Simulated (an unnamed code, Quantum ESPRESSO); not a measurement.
# Li2O (Fm-3m): modes at Γ and the response to a field, part 4 of 4

Wanted: the vibrations of Li2O (Fm-3m) at Γ, by two programs.

Quantum ESPRESSO 7.5; DFT LDA, scalar-relativistic, plane waves, GBRV ultrasoft pseudopotentials.

So far, mean static dielectric tensor (ions relaxed, fixed cell): step 7 (modes with the sum rule) 6.86; step 13 (the same in the unnamed code, LDA PseudoDojo norm-conserving) 6.94.

### Step 15. A second program

The same cell goes through another code, with its own cutoff. It uses its own PAW datasets, so the potentials differ. Its k mesh is centred on Γ.

This step: DFT LDA, scalar-relativistic, plane waves, PAW (unnamed code).

Contents of input.yaml:

```yaml
crystal:
  lattice:
    - [1.5900156392, 0.9179959577, 2.596484666]
    - [-1.5900156392, 0.9179959577, 2.596484666]
    - [0.0, -1.8359919143, 2.5964846664]
  atoms:
    - { symbol: Li, position: [0.25, 0.25, 0.25] }
    - { symbol: Li, position: [0.75, 0.75, 0.75] }
    - { symbol: O, position: [0.0, 0.0, 0.0] }
kpoints:
  mp_grid: { grid: [12, 12, 12] }
hamiltonian:
  xc: lda
scf:
  occupations: { method: fixed }
output:
  eigenvalues: true
phonons:
  method: dfpt
  dielectric: true
  rigid_motions: translations
```

On the command line:

```
$ dft run input.yaml --threads 8 --pin off --max-ram 16384MiB --backend cpu --events-out ev --progress --plain --runs-dir out
```

Numbers of over 12 decimals in the logs are rounded to 6 here.

The program printed:

```text
[...]
Crystal: 3 atoms, lattice volume = 22.739 Å³
Basis set: ecut = 420 eV, 459 PW (Γ), exchange–correlation on 48×48×48 points (8 copies of the dense FFT grid, shifted against one another)
Bands: 10, of which v1, the nominal top of the filled ones, is band 6 counted from 1 (5 counted from 0)
Symmetry: 48 space group operations
k-points: 189 of 1728 (irreducible under 6 space group operations, time reversal used)
[...]
SCF iter   1: F=—  HF=-961.945759 eV  |F-HF|=—  |Δ(HF+E_count)|=         —  Δρ=1.67e-2  dr2=5.46e-2  ethr=1.77e-3  ⟨swp⟩=4.0  Hψ=9297  notcnv=0  defer=286
[...]
SCF iter   7: F=-961.920931 eV  HF=-961.920931 eV  |F-HF|=5.68e-13  |Δ(HF+E_count)|=  4.53e-10  Δρ=2.37e-7  dr2=3.93e-12  ethr=1.00e-12  ⟨swp⟩=5.9  Hψ=8504  notcnv=0
SCF 1 converged in 7 iterations: F = -961.920931 eV  dr2 = 3.93e-12
[...]
NSCF: frozen V_eff on 1 k-points
[...]
SCF converged after 7 iterations
Free energy (F): -961.920931 eV
[...]
Internal energy: -961.920931 eV  (E = F + TS)
E sigma→0 (E₀):  -961.920931 eV
Fermi energy:    3.127283 eV
[...]
--- Band table (eV; the first three rows and the last of 189) ---
[...]
ASR residual: 1.867e-4 → 0.000e0 eV/Å²; symmetrization residual: 5.919e-8 eV/Å²
  ASR residual per site (eV/Å²): 1.98e-5 1.98e-5 1.87e-4
  Γ frequencies (cm⁻¹): 0.00 0.00 0.00 476.78 476.78 476.78 559.85 559.85 559.85
  ε∞ (high-frequency dielectric tensor):
        2.909494     0.000000     0.000000
       -0.000000     2.909494    -0.000000
       -0.000000    -0.000000     2.909494
  ε⁰ (static dielectric tensor: ions relaxed, cell fixed):
        6.940241     0.000000    -0.000000
        0.000000     6.940241    -0.000000
       -0.000000    -0.000000     6.940241
  ε⁰ − ε∞ (ionic part):
        4.030747     0.000000    -0.000000
        0.000000     4.030747    -0.000000
       -0.000000    -0.000000     4.030747
[...]
Born effective charges Z* (e; rows j = field, columns β = displacement):
    site 0:
         0.88699   -0.00000    0.00000
         0.00000    0.88699   -0.00000
         0.00000   -0.00000    0.88699
    site 1:
         0.88699    0.00000   -0.00000
        -0.00000    0.88699   -0.00000
         0.00000   -0.00000    0.88699
    site 2:
        -1.77398   -0.00000    0.00000
         0.00000   -1.77398    0.00000
        -0.00000    0.00000   -1.77398
  Z* charge neutrality: 7.018e-6 e pre-enforcement
[...]
optical modes at Γ without the LO–TO term, one row a degenerate level:
      ω (cm⁻¹)  modes    IR ((D/Å)²/amu)
        476.78      3            29.3066
        559.85      3             0.0000
  optical modes at Γ + LO–TO along q̂ = [1.0000, 0.0000, 0.0000]:
      ω (cm⁻¹)  modes    IR ((D/Å)²/amu)
        476.78      2            19.5377
        559.85      3             0.0000
        736.37      1             9.7689
  optical modes at Γ + LO–TO along q̂ = [0.0000, 1.0000, 0.0000]:
      ω (cm⁻¹)  modes    IR ((D/Å)²/amu)
        476.78      2            19.5377
        559.85      3             0.0000
        736.37      1             9.7689
  optical modes at Γ + LO–TO along q̂ = [0.0000, 0.0000, 1.0000]:
      ω (cm⁻¹)  modes    IR ((D/Å)²/amu)
        476.78      2            19.5377
        559.85      3             0.0000
        736.37      1             9.7689
```

Elapsed: 2.6 s, on 8 threads of Arm Neoverse V2, shared host; peak memory 0.45 GiB.

Read from the output:

```yaml
gap_on_the_k_mesh: 4.955 eV
sum_rule_residual_before_enforcement: 1.87e-4 eV/Å²
miss_of_the_charge_sum_rule: 7.02e-6 e
highest_optical_zone_centre_mode_no_lo_to_term: 559.9 cm⁻¹
lowest_optical_zone_centre_mode: 476.8 cm⁻¹
mean_high_frequency_dielectric_constant: 2.909
largest_born_charge_in_size_third_of_the_trace: 1.774 e
mean_static_dielectric_constant: 6.940
highest_mode_moved_by_the_lo_to_term: 736.4 cm⁻¹
```

Transverse modes. Infrared lines, with heights relative to the strongest:

| position (cm⁻¹) | label | IR intensity ((D/Å)²/amu), degenerate modes summed, relative |
| --- | --- | --- |
| 477 | T1u | 100 |
| 560 | T2g | 0.0 |

### Step 16. Side by side: QE GBRV and the unnamed code, PAW

Numbers from this step:

```
root-mean-square difference : 3.86 cm⁻¹
largest difference          : 4.85 cm⁻¹
```

Frequencies side by side, by row:

| q (reciprocal lattice) | mode | QE GBRV (cm⁻¹) | unnamed code, PAW (cm⁻¹) |
| --- | --- | --- | --- |
| 0 0 0 | 1 | 0 | 0 |
| 0 0 0 | 2 | 0 | 0 |
| 0 0 0 | 3 | 0 | 0 |
| 0 0 0 | 4 | 481.6 | 476.8 |
| 0 0 0 | 5 | 481.6 | 476.8 |
| 0 0 0 | 6 | 481.6 | 476.8 |
| 0 0 0 | 7 | 562.3 | 559.9 |
| 0 0 0 | 8 | 562.3 | 559.9 |
| 0 0 0 | 9 | 562.4 | 559.9 |

The two runs side by side. Further quantities:

| quantity | QE GBRV | unnamed code, PAW |
| --- | --- | --- |
| mean ε∞ | 2.911 | 2.909 |
| largest Born charge in size (e; the first before, the second after the charge sum rule) | 1.778 | 1.774 |
| summed IR intensity ((D/Å)²/amu) | 29.3 | 29.31 |

At the zone centre the largest difference (acoustic modes at Γ apart) is 0.9 % of the highest mode.

### Step 17. Outcome

```json
{"space group after relaxation": "Fm-3m", "volume per atom": "7.58 Å³", "gap on the k-mesh": "4.96 eV", "highest optical zone-centre mode (no LO-TO term)": "562.4 cm⁻¹", "lowest optical zone-centre mode": "481.6 cm⁻¹", "highest mode moved by the LO-TO term": "739.4 cm⁻¹", "mean high-frequency dielectric constant": "2.91", "largest Born charge in size (third of the trace)": "1.78 e", "mean static dielectric constant": "6.86", "imaginary optical modes at the zone centre (no q mesh in this session)": "none", "largest difference from the unnamed code, PseudoDojo": "4.22 cm⁻¹"}
```

In words: At the LDA level the optical modes of Li2O (Fm-3m) at the zone centre (no LO-TO term) run from 482 to 562 cm⁻¹. Along the directions run, the highest mode that the macroscopic field moves lies at 739 cm⁻¹. Lattice motion raises the mean dielectric constant from 2.910 to 6.859. The Born charge of Li is 0.8826 e against a formal charge of +1, somewhat under it. Of the 6 optical modes, 3 are infrared active alone and 3 are Raman active alone; inversion symmetry keeps the two sets apart. QE GBRV and the unnamed code, PseudoDojo differ by 3.3 cm⁻¹ in the root mean square and by 4.2 cm⁻¹ at most, 0.8 % of the highest mode compared (acoustic modes at Γ left out); the two use different potentials, and the cell was not relaxed for the second set. QE GBRV and the unnamed code, PAW differ by 3.9 cm⁻¹ in the root mean square and by 4.8 cm⁻¹ at most, 0.9 % of the highest mode compared (acoustic modes at Γ left out); the two use different potentials, and the cell was not relaxed for the second set. These are harmonic frequencies at zero temperature: anharmonic shifts and linewidths and thermal expansion are left out. The LDA runs differ in the fit of the correlation energy, Perdew-Zunger in some and Perdew-Wang in others.

[Host names and launcher messages were left out of these logs when they were recorded.]

[Logs are printed without paths, hosts, clocks, repeated set-up lines and the standing remarks that a program may print on its own settings, such as how far it seeks lower states.]

[Hosts, paths, dates, database ids (printed as entryN), source tags and the programs' standing remarks are cut or masked in the printed files.]
